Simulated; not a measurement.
## V_La in LiLaO2 (P2_1/c), charge 0

One charge state (0) of a vacancy in LiLaO2 (P2_1/c), run in a cell of 64 host atoms with 1 La taken out.

Main program and level: unnamed code; plane-wave PAW DFT, PBEsol; relaxation and single points of a defect supercell.

## 1. The structure

The cell holds 63 atoms: 16 Li, 15 La and 32 O. Cell: a = 10.981 Å, b = 9.563 Å, c = 10.981 Å, α = 111.2°, β = 111.8°, γ = 111.1°. It derives from LiLaO2 (space group P2_1/c). Nearest the centre at fractional (0.313, 0.498, 0.614): O60 at 2.41 Å, O48 at 2.45 Å, O45 at 2.46 Å, O33 at 2.48 Å, O56 at 2.50 Å, O39 at 2.53 Å, O40 at 2.54 Å, Li7 at 2.75 Å.

Screening for the image-charge correction: ε∞ = (4.50, 4.58, 4.51), ε0 = principal values (19.87, 20.07, 24.42), from a response run on this crystal (DFPT, PBEsol) at that run's own cell.

The cell's shortest repeat is 9.6 Å.

The total moment is held at 1 μB.

## 2. Relaxing the atoms, PBEsol

Each atom starts 0.05 Å or so off its site in a random direction. Forces are taken at one point at (¼, ¼, ¼). The electron count is odd, so at least one spin is unpaired; this run locks the moment at 1 μB.

Contents of q0_M1.relax/input.yaml:

```yaml
crystal:
  lattice:
    - [-7.10172383, 6.15869257, 5.67639954]
    - [4.55785073, -6.15869257, 5.72242795]
    - [7.10172383, 6.15869257, -5.67639954]
  atoms:
    - { symbol: Li, position: [0.33570452, 0.3238903, 0.34722589] }
    - { symbol: Li, position: [0.33570452, 0.8238903, 0.84722589] }
    - { symbol: Li, position: [0.83570452, 0.3238903, 0.84722589] }
    - { symbol: Li, position: [0.83570452, 0.8238903, 0.34722589] }
    - { symbol: Li, position: [0.02333559, 0.4261097, 0.26181421] }
    - { symbol: Li, position: [0.02333559, 0.9261097, 0.76181421] }
    - { symbol: Li, position: [0.52333559, 0.4261097, 0.76181421] }
    - { symbol: Li, position: [0.52333559, 0.9261097, 0.26181421] }
    - { symbol: Li, position: [0.16429548, 0.1761097, 0.65277411] }
    - { symbol: Li, position: [0.16429548, 0.6761097, 0.15277411] }
    - { symbol: Li, position: [0.66429548, 0.1761097, 0.15277411] }
    - { symbol: Li, position: [0.66429548, 0.6761097, 0.65277411] }
    - { symbol: Li, position: [0.47666441, 0.0738903, 0.73818579] }
    - { symbol: Li, position: [0.47666441, 0.5738903, 0.23818579] }
    - { symbol: Li, position: [0.97666441, 0.0738903, 0.23818579] }
    - { symbol: Li, position: [0.97666441, 0.5738903, 0.73818579] }
    - { symbol: La, position: [0.31346854, 0.49787746, 0.61403179] }
    - { symbol: La, position: [0.31346854, 0.99787746, 0.11403179] }
    - { symbol: La, position: [0.81346854, 0.49787746, 0.11403179] }
    - { symbol: La, position: [0.81346854, 0.99787746, 0.61403179] }
    - { symbol: La, position: [0.11615433, 0.25212254, 0.06559107] }
    - { symbol: La, position: [0.11615433, 0.75212254, 0.56559107] }
    - { symbol: La, position: [0.61615433, 0.25212254, 0.56559107] }
    - { symbol: La, position: [0.61615433, 0.75212254, 0.06559107] }
    - { symbol: La, position: [0.18653146, 0.00212254, 0.38596821] }
    - { symbol: La, position: [0.18653146, 0.50212254, 0.88596821] }
    - { symbol: La, position: [0.68653146, 0.00212254, 0.88596821] }
    - { symbol: La, position: [0.68653146, 0.50212254, 0.38596821] }
    - { symbol: La, position: [0.38384567, 0.24787746, 0.93440893] }
    - { symbol: La, position: [0.38384567, 0.74787746, 0.43440893] }
    - { symbol: La, position: [0.88384567, 0.24787746, 0.43440893] }
    - { symbol: La, position: [0.88384567, 0.74787746, 0.93440893] }
    - { symbol: O, position: [0.12729314, 0.05250471, 0.16469353] }
    - { symbol: O, position: [0.12729314, 0.55250471, 0.66469353] }
    - { symbol: O, position: [0.62729314, 0.05250471, 0.66469353] }
    - { symbol: O, position: [0.62729314, 0.55250471, 0.16469353] }
    - { symbol: O, position: [0.11218881, 0.19749529, 0.82478842] }
    - { symbol: O, position: [0.11218881, 0.69749529, 0.32478842] }
    - { symbol: O, position: [0.61218881, 0.19749529, 0.32478842] }
    - { symbol: O, position: [0.61218881, 0.69749529, 0.82478842] }
    - { symbol: O, position: [0.37270686, 0.44749529, 0.83530647] }
    - { symbol: O, position: [0.37270686, 0.94749529, 0.33530647] }
    - { symbol: O, position: [0.87270686, 0.44749529, 0.33530647] }
    - { symbol: O, position: [0.87270686, 0.94749529, 0.83530647] }
    - { symbol: O, position: [0.38781119, 0.30250471, 0.17521158] }
    - { symbol: O, position: [0.38781119, 0.80250471, 0.67521158] }
    - { symbol: O, position: [0.88781119, 0.30250471, 0.67521158] }
    - { symbol: O, position: [0.88781119, 0.80250471, 0.17521158] }
    - { symbol: O, position: [0.08328271, 0.18499896, 0.47130777] }
    - { symbol: O, position: [0.08328271, 0.68499896, 0.97130777] }
    - { symbol: O, position: [0.58328271, 0.18499896, 0.97130777] }
    - { symbol: O, position: [0.58328271, 0.68499896, 0.47130777] }
    - { symbol: O, position: [0.28630881, 0.06500104, 0.64828375] }
    - { symbol: O, position: [0.28630881, 0.56500104, 0.14828375] }
    - { symbol: O, position: [0.78630881, 0.06500104, 0.14828375] }
    - { symbol: O, position: [0.78630881, 0.56500104, 0.64828375] }
    - { symbol: O, position: [0.41671729, 0.31500104, 0.52869223] }
    - { symbol: O, position: [0.41671729, 0.81500104, 0.02869223] }
    - { symbol: O, position: [0.91671729, 0.31500104, 0.02869223] }
    - { symbol: O, position: [0.91671729, 0.81500104, 0.52869223] }
    - { symbol: O, position: [0.21369119, 0.43499896, 0.35171625] }
    - { symbol: O, position: [0.21369119, 0.93499896, 0.85171625] }
    - { symbol: O, position: [0.71369119, 0.43499896, 0.85171625] }
    - { symbol: O, position: [0.71369119, 0.93499896, 0.35171625] }
  supercell: [1, 1, 1]
  defects: [{ vacancy: 16 }]
basis:
  ecutwfc: 420
  xc_grid: 2
hamiltonian:
  xc: pbesol
kpoints:
  mp_grid: { grid: [1, 1, 1], shift: [0.25, 0.25, 0.25] }
magnetization:
  spin_polarized: true
  initial_magnetization: 1
  spin_locking: { lock_magnetization: hard }
scf:
  occupations: { method: fixed }
  max_iter: 80
output:
  forces: true
  charged_corrections:
    epsilon: [4.5, 4.58, 4.51]
    static_epsilon: [[20.94, 0.0, 1.74], [0.0, 19.87, 0.0], [1.74, 0.0, 23.55]]
relax:
  f_tol: 0.02
  max_steps: 80
  random_displacement: { amplitude: 0.05, seed: 2574 }
checkpoint:
  write: "../q0_M1.relax.run"
  compress: false
  write_wavefunctions: true
  write_every: 100000
```

Launch:

```console
> dft run input.yaml --threads 4 --pin off --max-ram 14131MiB --backend cpu --events-out ev --progress --plain --runs-dir out
```

Numbers of over 12 decimals in the logs are rounded to 6 here.

Output:

```text
[... repeated set-up lines and file paths are left out, and long positions are rounded to six places ...]
Engine: dft, aarch64-unknown-linux-gnu
Pseudopotentials: kind: paw
Pseudopotential: Li, paw, valence charge 3, recommended cutoff 420 eV (normal), Li.paw
Pseudopotential: La, paw, valence charge 11, recommended cutoff 420 eV (normal), La.paw
Pseudopotential: O, paw, valence charge 6, recommended cutoff 420 eV (normal), O.paw
Functional definition: PBEsol
  exchange = pbesol_x
  correlation = pbesol_c
Crystal: 63 atoms, lattice volume = 819.245 Å³
Basis set: ecut = 420 eV, 16015 PW (Γ), exchange–correlation on 150×128×150 points (8 copies of the dense FFT grid, shifted against one another)
Bands: 266, of which v1, the nominal top of the filled ones, is band 203 counted from 1 (202 counted from 0)
Symmetry: 1 space group operations
k-points: 1
Non-local potential: Li, projectors of the file, l = 0: 3, l = 1: 2, l = 2: 1
Non-local potential: La, projectors of the file, l = 0: 3, l = 1: 2, l = 2: 2, l = 3: 3
Non-local potential: O, projectors of the file, l = 0: 2, l = 1: 2, l = 2: 1
PAW form: soft (Blöchl's): semilocal exchange-correlation on the pseudo side does not see the compensation charge
PAW frozen core: La, regenerated for the run's functional, and the local potential with it (the file was generated under x = pbe(κ = 0.804, μ = 0.219515), c = pbe(β = 0.066725))
PAW frozen core: O, regenerated for the run's functional, and the local potential with it (the file was generated under x = pbe(κ = 0.804, μ = 0.219515), c = pbe(β = 0.066725))
PAW one-centre angular grid: Li, 110 points (default); XC on 64 Gauss nodes
PAW one-centre angular grid: La, 590 points (default); XC on 64 Gauss nodes
PAW one-centre angular grid: O, 110 points (default); XC on 64 Gauss nodes
Initial density: superposition of atomic densities (chi_scale 0.1, normalization cell, long waves kept (reshape's long-wave potential 0.28 eV rms))
Starting moments: Σ|m| = 1 μB on 63 of 63 sites
Initial wavefunctions: pseudopotential atomic-orbital guess
Functional: x = pbesol(κ = 0.804, μ = 0.123457), c = pbesol(β = 0.046)
SCF iter   1: F=—  HF=-113714.220370 eV  |F-HF|=—  |Δ(HF+E_count)|=         —  Δρ=4.36e-2 (↑3.93e-2 ↓4.36e-2)  dr2=8.11e1  dr2_m=1.73e-1  M=1.000 μB ∫|m|=1.039 μB  β_m=0.30  ethr=3.10e-3  ⟨swp⟩=5.0  Hψ=1744  notcnv=0  defer=118
preconditioner: auto → Resta (q_TF=auto, 2.426 Å⁻¹)  ε∞=6.1  [insulator: Δε(μ)=0.107 eV  Ē_g=10.654 eV  n_scr=190 (ndim 8)  ℏωp=24.0 eV  f_vac=0.002  ε∞_Penn≈6.1]
spin=Collinear: Resta preconditioning applied to the charge; magnetization (m = ρ↑ − ρ↓) channel mixes plain (no charge-response kernel on spin).
SCF iter   2: F=—  HF=-113704.282604 eV  |F-HF|=—  |Δ(HF+E_count)|=    9.94e0  Δρ=2.34e-2 (↑2.14e-2 ↓2.34e-2)  dr2=2.40e1  dr2_m=1.80e-1  M=1.000 μB ∫|m|=1.067 μB  β_m=0.33  ethr=3.10e-3  ⟨swp⟩=4.0  Hψ=919  notcnv=0  defer=121
SCF iter   3: F=—  HF=-113703.842988 eV  |F-HF|=—  |Δ(HF+E_count)|=   4.40e-1  Δρ=2.55e-2 (↑2.17e-2 ↓2.55e-2)  dr2=2.65e1  dr2_m=2.56e-1  M=1.000 μB ∫|m|=1.215 μB  β_m=0.31  ethr=3.10e-3  ⟨swp⟩=3.0  Hψ=847  notcnv=0  defer=123
SCF iter   4: F=—  HF=-113702.727887 eV  |F-HF|=—  |Δ(HF+E_count)|=    1.12e0  Δρ=1.89e-2 (↑1.72e-2 ↓1.89e-2)  dr2=1.58e1  dr2_m=1.24e-1  M=1.000 μB ∫|m|=1.128 μB  β_m=0.36  ethr=3.10e-3  ⟨swp⟩=2.5  Hψ=524  notcnv=0  defer=123
SCF iter   5: F=—  HF=-113702.638421 eV  |F-HF|=—  |Δ(HF+E_count)|=   8.95e-2  Δρ=2.31e-2 (↑1.59e-2 ↓2.31e-2)  dr2=1.73e1  dr2_m=3.41e-1  M=1.000 μB ∫|m|=1.220 μB  β_m=0.29  ethr=3.10e-3  ⟨swp⟩=3.0  Hψ=844  notcnv=0  defer=121
SCF iter   6: F=—  HF=-113701.818291 eV  |F-HF|=—  |Δ(HF+E_count)|=   8.20e-1  Δρ=1.63e-2 (↑1.02e-2 ↓1.63e-2)  dr2=6.45e0  dr2_m=1.86e-1  M=1.000 μB ∫|m|=1.279 μB  β_m=0.27  ethr=3.10e-3  ⟨swp⟩=2.5  Hψ=485  notcnv=0  defer=123
SCF iter   7: F=—  HF=-113701.499164 eV  |F-HF|=—  |Δ(HF+E_count)|=   3.19e-1  Δρ=9.06e-3 (↑8.11e-3 ↓9.06e-3)  dr2=2.75e0  dr2_m=8.79e-2  M=1.000 μB ∫|m|=1.586 μB  β_m=0.45  ethr=1.59e-3  ⟨swp⟩=2.0  Hψ=551  notcnv=0  defer=123
SCF iter   8: F=—  HF=-113701.613020 eV  |F-HF|=—  |Δ(HF+E_count)|=   1.14e-1  Δρ=1.74e-2 (↑9.28e-3 ↓1.74e-2)  dr2=7.46e0  dr2_m=2.52e-1  M=1.000 μB ∫|m|=1.296 μB  β_m=0.33  ethr=6.80e-4  ⟨swp⟩=3.0  Hψ=550  notcnv=0  defer=123  recentre
SCF iter   9: F=—  HF=-113701.382461 eV  |F-HF|=—  |Δ(HF+E_count)|=   2.31e-1  Δρ=5.57e-3 (↑4.50e-3 ↓5.57e-3)  dr2=9.57e-1  dr2_m=3.59e-2  M=1.000 μB ∫|m|=1.730 μB  β_m=0.35  ethr=6.80e-4  ⟨swp⟩=2.0  Hψ=417  notcnv=0  defer=123
SCF iter  10: F=—  HF=-113701.409397 eV  |F-HF|=—  |Δ(HF+E_count)|=   2.69e-2  Δρ=7.36e-3 (↑5.58e-3 ↓7.36e-3)  dr2=1.66e0  dr2_m=5.33e-2  M=1.000 μB ∫|m|=1.691 μB  β_m=0.32  ethr=2.36e-4  ⟨swp⟩=2.5  Hψ=494  notcnv=0  defer=123
SCF iter  11: F=—  HF=-113701.419409 eV  |F-HF|=—  |Δ(HF+E_count)|=   1.00e-2  Δρ=9.16e-3 (↑2.62e-3 ↓9.16e-3)  dr2=1.09e0  dr2_m=1.76e-1  M=1.000 μB ∫|m|=2.004 μB  β_m=0.34  ethr=2.36e-4  ⟨swp⟩=3.0  Hψ=489  notcnv=0  defer=123
SCF iter  12: F=—  HF=-113701.439813 eV  |F-HF|=—  |Δ(HF+E_count)|=   2.04e-2  Δρ=6.94e-3 (↑3.05e-3 ↓6.94e-3)  dr2=5.42e-1  dr2_m=1.18e-1  M=1.000 μB ∫|m|=2.299 μB  β_m=0.16  ethr=2.36e-4  ⟨swp⟩=2.0  Hψ=417  notcnv=0  defer=123
SCF iter  13: F=—  HF=-113701.429424 eV  |F-HF|=—  |Δ(HF+E_count)|=   1.04e-2  Δρ=3.68e-3 (↑2.27e-3 ↓3.68e-3)  dr2=1.15e-1  dr2_m=4.82e-2  M=1.000 μB ∫|m|=2.236 μB  β_m=0.18  ethr=1.34e-4  ⟨swp⟩=2.5  Hψ=486  notcnv=0  defer=123
SCF iter  14: F=—  HF=-113701.441975 eV  |F-HF|=—  |Δ(HF+E_count)|=   1.26e-2  Δρ=2.86e-3 (↑1.15e-3 ↓2.86e-3)  dr2=7.15e-2  dr2_m=2.34e-2  M=1.000 μB ∫|m|=2.324 μB  β_m=0.36  ethr=2.83e-5  ⟨swp⟩=3.0  Hψ=585  notcnv=0  defer=123
SCF iter  15: F=—  HF=-113701.456001 eV  |F-HF|=—  |Δ(HF+E_count)|=   1.40e-2  Δρ=2.81e-3 (↑2.22e-3 ↓2.81e-3)  dr2=1.29e-1  dr2_m=2.76e-2  M=1.000 μB ∫|m|=2.508 μB  β_m=0.46  ethr=1.77e-5  ⟨swp⟩=3.5  Hψ=580  notcnv=0  defer=123
SCF iter  16: F=—  HF=-113701.463426 eV  |F-HF|=—  |Δ(HF+E_count)|=   7.42e-3  Δρ=4.27e-3 (↑9.95e-4 ↓4.27e-3)  dr2=2.23e-1  dr2_m=3.55e-2  M=1.000 μB ∫|m|=2.472 μB  β_m=0.57  ethr=1.77e-5  ⟨swp⟩=3.0  Hψ=554  notcnv=0  defer=123
SCF iter  17: F=—  HF=-113701.460910 eV  |F-HF|=—  |Δ(HF+E_count)|=   2.52e-3  Δρ=1.53e-3 (↑1.06e-3 ↓1.53e-3)  dr2=3.72e-2  dr2_m=6.02e-3  M=1.000 μB ∫|m|=2.461 μB  β_m=0.54  ethr=1.77e-5  ⟨swp⟩=3.5  Hψ=691  notcnv=0  defer=123
SCF iter  18: F=—  HF=-113701.463999 eV  |F-HF|=—  |Δ(HF+E_count)|=   3.09e-3  Δρ=1.82e-3 (↑1.15e-3 ↓1.82e-3)  dr2=4.58e-2  dr2_m=8.04e-3  M=1.000 μB ∫|m|=2.539 μB  β_m=0.51  ethr=9.20e-6  ⟨swp⟩=3.5  Hψ=723  notcnv=0  defer=123
[...]
SCF iter   3: F=—  HF=-113703.874203 eV  |F-HF|=—  |Δ(HF+E_count)|=   2.17e-4  Δρ=5.53e-4 (↑3.19e-4 ↓5.53e-4)  dr2=6.86e-3  dr2_m=3.11e-4  M=1.000 μB ∫|m|=2.354 μB  β_m=0.38  ethr=2.18e-6  ⟨swp⟩=2.0  Hψ=489  notcnv=0  defer=122
SCF iter   4: F=—  HF=-113703.873874 eV  |F-HF|=—  |Δ(HF+E_count)|=   3.29e-4  Δρ=4.06e-4 (↑1.84e-4 ↓4.06e-4)  dr2=3.30e-3  dr2_m=2.09e-4  M=1.000 μB ∫|m|=2.369 μB  β_m=0.34  ethr=1.69e-6  ⟨swp⟩=2.0  Hψ=639  notcnv=0  defer=121
SCF iter   5: F=—  HF=-113703.873591 eV  |F-HF|=—  |Δ(HF+E_count)|=   2.83e-4  Δρ=1.23e-4 (↑7.35e-5 ↓1.23e-4)  dr2=3.49e-4  dr2_m=1.33e-5  M=1.000 μB ∫|m|=2.363 μB  β_m=0.32  ethr=8.15e-7  ⟨swp⟩=2.0  Hψ=644  notcnv=0  defer=110
SCF iter   6: F=—  HF=-113703.873563 eV  |F-HF|=—  |Δ(HF+E_count)|=   2.78e-5  Δρ=5.92e-5 (↑5.14e-5 ↓5.92e-5)  dr2=8.04e-5  dr2_m=4.10e-6  M=1.000 μB ∫|m|=2.365 μB  β_m=0.45  ethr=8.61e-8  ⟨swp⟩=2.5  Hψ=763  notcnv=0  defer=110
SCF iter   7: F=—  HF=-113703.873623 eV  |F-HF|=—  |Δ(HF+E_count)|=   6.00e-5  Δρ=4.62e-5 (↑4.03e-5 ↓4.62e-5)  dr2=5.62e-5  dr2_m=2.50e-6  M=1.000 μB ∫|m|=2.363 μB  β_m=0.43  ethr=1.99e-8  ⟨swp⟩=2.0  Hψ=807  notcnv=0  defer=110
SCF iter   8: F=—  HF=-113703.873627 eV  |F-HF|=—  |Δ(HF+E_count)|=   3.61e-6  Δρ=1.64e-5 (↑1.49e-5 ↓1.64e-5)  dr2=6.54e-6  dr2_m=3.11e-7  M=1.000 μB ∫|m|=2.365 μB  β_m=0.43  ethr=1.39e-8  ⟨swp⟩=2.0  Hψ=807  notcnv=0  defer=110
SCF iter   9: F=—  HF=-113703.873628 eV  |F-HF|=—  |Δ(HF+E_count)|=   1.26e-6  Δρ=9.99e-6 (↑8.00e-6 ↓9.99e-6)  dr2=1.84e-6  dr2_m=1.32e-7  M=1.000 μB ∫|m|=2.364 μB  β_m=0.55  ethr=1.61e-9  ⟨swp⟩=2.0  Hψ=652  notcnv=0  defer=110
SCF iter  10: F=—  HF=-113703.873629 eV  |F-HF|=—  |Δ(HF+E_count)|=   9.49e-7  Δρ=6.75e-6 (↑5.58e-6 ↓6.75e-6)  dr2=1.11e-6  dr2_m=5.45e-8  M=1.000 μB ∫|m|=2.365 μB  β_m=0.56  ethr=4.54e-10  ⟨swp⟩=2.0  Hψ=807  notcnv=0  defer=110
SCF iter  11: F=—  HF=-113703.873629 eV  |F-HF|=—  |Δ(HF+E_count)|=   3.58e-7  Δρ=6.06e-6 (↑4.34e-6 ↓6.06e-6)  dr2=9.55e-7  dr2_m=3.00e-8  M=1.000 μB ∫|m|=2.365 μB  β_m=0.45  ethr=2.75e-10  ⟨swp⟩=2.0  Hψ=709  notcnv=0  defer=110
SCF iter  12: F=—  HF=-113703.873629 eV  |F-HF|=—  |Δ(HF+E_count)|=   1.72e-8  Δρ=3.62e-6 (↑1.59e-6 ↓3.62e-6)  dr2=2.70e-7  dr2_m=1.43e-8  M=1.000 μB ∫|m|=2.365 μB  β_m=0.37  ethr=2.36e-10  ⟨swp⟩=2.0  Hψ=544  notcnv=0  defer=110
iter 13 did not close the SCF: its close was put off for a magnetic moment that had not settled (scf_convergence_deferred on its scf_iter line)
SCF iter  13: F=-113703.873629 eV  HF=-113703.873629 eV  |F-HF|=2.39e-8  |Δ(HF+E_count)|=   5.65e-9  Δρ=9.38e-7 (↑8.76e-7 ↓9.38e-7)  dr2=2.01e-8  dr2_m=1.01e-9  M=1.000 μB ∫|m|=2.365 μB  β_m=0.62  ethr=2.47e-11  ⟨swp⟩=3.0  Hψ=1286  notcnv=0
iter 14 did not close the SCF: its close was put off for a magnetic moment that had not settled (scf_convergence_deferred on its scf_iter line)
SCF iter  14: F=-113703.873629 eV  HF=-113703.873629 eV  |F-HF|=2.95e-8  |Δ(HF+E_count)|=   2.84e-8  Δρ=1.40e-6 (↑7.47e-7 ↓1.40e-6)  dr2=4.08e-8  dr2_m=1.98e-9  M=1.000 μB ∫|m|=2.365 μB  β_m=0.50  ethr=4.96e-12  ⟨swp⟩=1.0  Hψ=1347  notcnv=0
iter 15 did not close the SCF: its close was put off for a magnetic moment that had not settled (scf_convergence_deferred on its scf_iter line)
SCF iter  15: F=-113703.873629 eV  HF=-113703.873629 eV  |F-HF|=1.16e-8  |Δ(HF+E_count)|=  6.55e-10  Δρ=9.74e-7 (↑4.32e-7 ↓9.74e-7)  dr2=1.92e-8  dr2_m=1.15e-9  M=1.000 μB ∫|m|=2.365 μB  β_m=0.43  ethr=4.96e-12  ⟨swp⟩=1.0  Hψ=1259  notcnv=0
SCF iter  16: F=-113703.873629 eV  HF=-113703.873629 eV  |F-HF|=5.09e-10  |Δ(HF+E_count)|=   1.70e-9  Δρ=2.71e-7 (↑2.71e-7 ↓2.58e-7)  dr2=2.58e-9  dr2_m=7.67e-11  M=1.000 μB ∫|m|=2.365 μB  ethr=4.75e-12  ⟨swp⟩=2.0  Hψ=985  notcnv=0
SCF 15 converged in 16 iterations: F = -113703.873629 eV  dr2 = 2.58e-9
relax step  15: F+E_penalty+E_count = -113703.87362914 eV  Δ(F+E_penalty+E_count) = -2.837e-3 eV  max|allowed force component| = 1.440e-2 eV/Å  Δτ_max = 0.0518 Å  (16 SCF iters, accepted)
NSCF: frozen V_eff on 1 k-points
the band table was solved once a step of the walk had ended and its energy, with any forces and stress, was formed, with the checks that follow a solve (2717 applications of the Hamiltonian). They found nothing against the state; [...]
SCF converged after 16 iterations
Stability checked in part: among states of this total moment the steps that led to this state did not find it unstable. No probe was made; neither looks for a lower state of another moment (fixed_total_moment; see scf.lower_state_search)
Magnetization: 1.0000 μB (203.0000 up, 202.0000 down)
Absolute magnetization: 2.3755 μB (∫|ρ↑−ρ↓|, with the PAW one-centre terms)
Spin contamination: 0.6730 ħ² per cell (⟨S²⟩ above its minimum at these occupations)
Per-site moments (μB) at R_I (Å): [(-0.000148003, 0.749066), (-0.000448957, 0.794472), (-0.000203903, 0.776556), [... 60 left out ...]
Free energy (F): -113703.873629 eV
Harris-Foulkes:  -113703.873629 eV  (|F-HF|=5.09e-10)
Internal energy: -113703.873629 eV  (E = F + TS)
E sigma→0 (E₀):  -113703.873629 eV
Fermi energy:    7.834683 (↑ 7.789760, ↓ 7.834683) eV
--- Per-component energies (eV) ---
  E_band       = -1482.051301
  E_kinetic    = 8865.347846
  E_local      = -16920.471717  (includes V_loc(G=0)·N_el)
  E_nonlocal   = 2489.089528
  E_hartree    = 5931.912664
  E_xc         = -4613.252198
  E_vxc        = -5469.018673  (∫ρ·V_xc dr)
  E_paw        = -85124.333058  (= ΣΔE_a)
  E_vpaw       = -2310.900953  (= ΣTr[D̂ρ^β])
  E_aug_tail   = 0.077205  (compensation charges beyond the density's cutoff)
  E_ewald      = -24335.915755
  E_core_change = 3.671855  (= ΣΔE_core)
  E_smearing   = -0.000000  (= −TS)
  E_closure    = 0.000000  (closes the sum)
  Σ components = -113703.873629   (vs F -113703.873629, Δ=0.00e0)
--- Forces (eV/Å), atoms counted from 1 ---
  atom   1  Li    -0.00596451     0.00619828     0.00435098
  atom   2  Li    -0.00785465     0.00168094     0.00223063
  [... 4 atoms left out ...]
  atom   7  Li     0.00344289     0.00968435    -0.00769950
  [... 25 atoms left out ...]
  atom  33  O     -0.00140829     0.00144723     0.00147328
  [... 5 atoms left out ...]
  atom  39  O     -0.00198534    -0.00710394    -0.00030276
  atom  40  O     -0.00383572     0.00397466     0.00088955
  [... 4 atoms left out ...]
  atom  45  O     -0.00601439     0.00691781    -0.00062631
  [... 2 atoms left out ...]
  atom  48  O      0.00278155     0.00844481    -0.00725322
  [... 7 atoms left out ...]
  atom  56  O      0.00624014    -0.00183976     0.00010880
  [... 3 atoms left out ...]
  atom  60  O      0.00483095    -0.00411089    -0.00283851
  [... 3 atoms left out ...]
  max |Σ_I F_I| component: 2.51e-5 eV/Å
--- Band table (eV) ---
  k-point 0 ↑: bands = ["-34.6874", "-34.6804", "-34.6052", "-34.5718", [... 258 left out ...] "13.4240", "13.4315", "13.4392", "13.4476"]
  k-point 0 ↓: bands = ["-34.6879", "-34.6804", "-34.6049", "-34.5737", [... 258 left out ...] "13.4260", "13.4322", "13.4403", "13.4489"]
--- Relaxed structure (15 steps of the walk, 14 accepted, 0 SCFs on fresh bases) ---
  F+E_penalty+E_count = -113703.87362914 eV   max|allowed force component| = 1.440e-2 eV/Å
  atoms:
    - { symbol: Li, position: [0.312784, 0.326432, 0.361674] }
    - { symbol: Li, position: [0.335965, 0.805493, 0.835700] }
    [... 4 atoms left out ...]
    - { symbol: Li, position: [0.444545, 0.456656, 0.712367] }
    [... 25 atoms left out ...]
    - { symbol: O, position: [0.109869, 0.567902, 0.672714] }
    [... 5 atoms left out ...]
    - { symbol: O, position: [0.629448, 0.708197, 0.837432] }
    - { symbol: O, position: [0.376879, 0.451033, 0.851305] }
    [... 4 atoms left out ...]
    - { symbol: O, position: [0.391033, 0.827011, 0.684248] }
    [... 2 atoms left out ...]
    - { symbol: O, position: [0.054725, 0.137465, 0.458849] }
    [... 7 atoms left out ...]
    - { symbol: O, position: [0.429977, 0.318809, 0.523955] }
    [... 3 atoms left out ...]
    - { symbol: O, position: [0.195964, 0.427380, 0.327617] }
    [... 3 atoms left out ...]
```

Wall time 10 min (4 threads of Arm Neoverse V1, shared host); peak memory 2.5 GiB; 40 min of CPU time.

(Part 1 of 2 ends here.)

[Logs are printed without paths, hosts, clocks, repeated set-up lines and the standing remarks that a program may print on its own settings, such as how far it seeks lower states.]

[Hosts, paths, dates, database ids (printed as entryN), source tags and the programs' standing remarks are cut or masked in the printed files.]

[A defect's name tells the site on which it was built; relaxed atoms can leave that site.]

[For some hosts the program warned that the k-mesh of the response run may be too coarse for force constants and the static dielectric constant; such warnings are not shown here.]
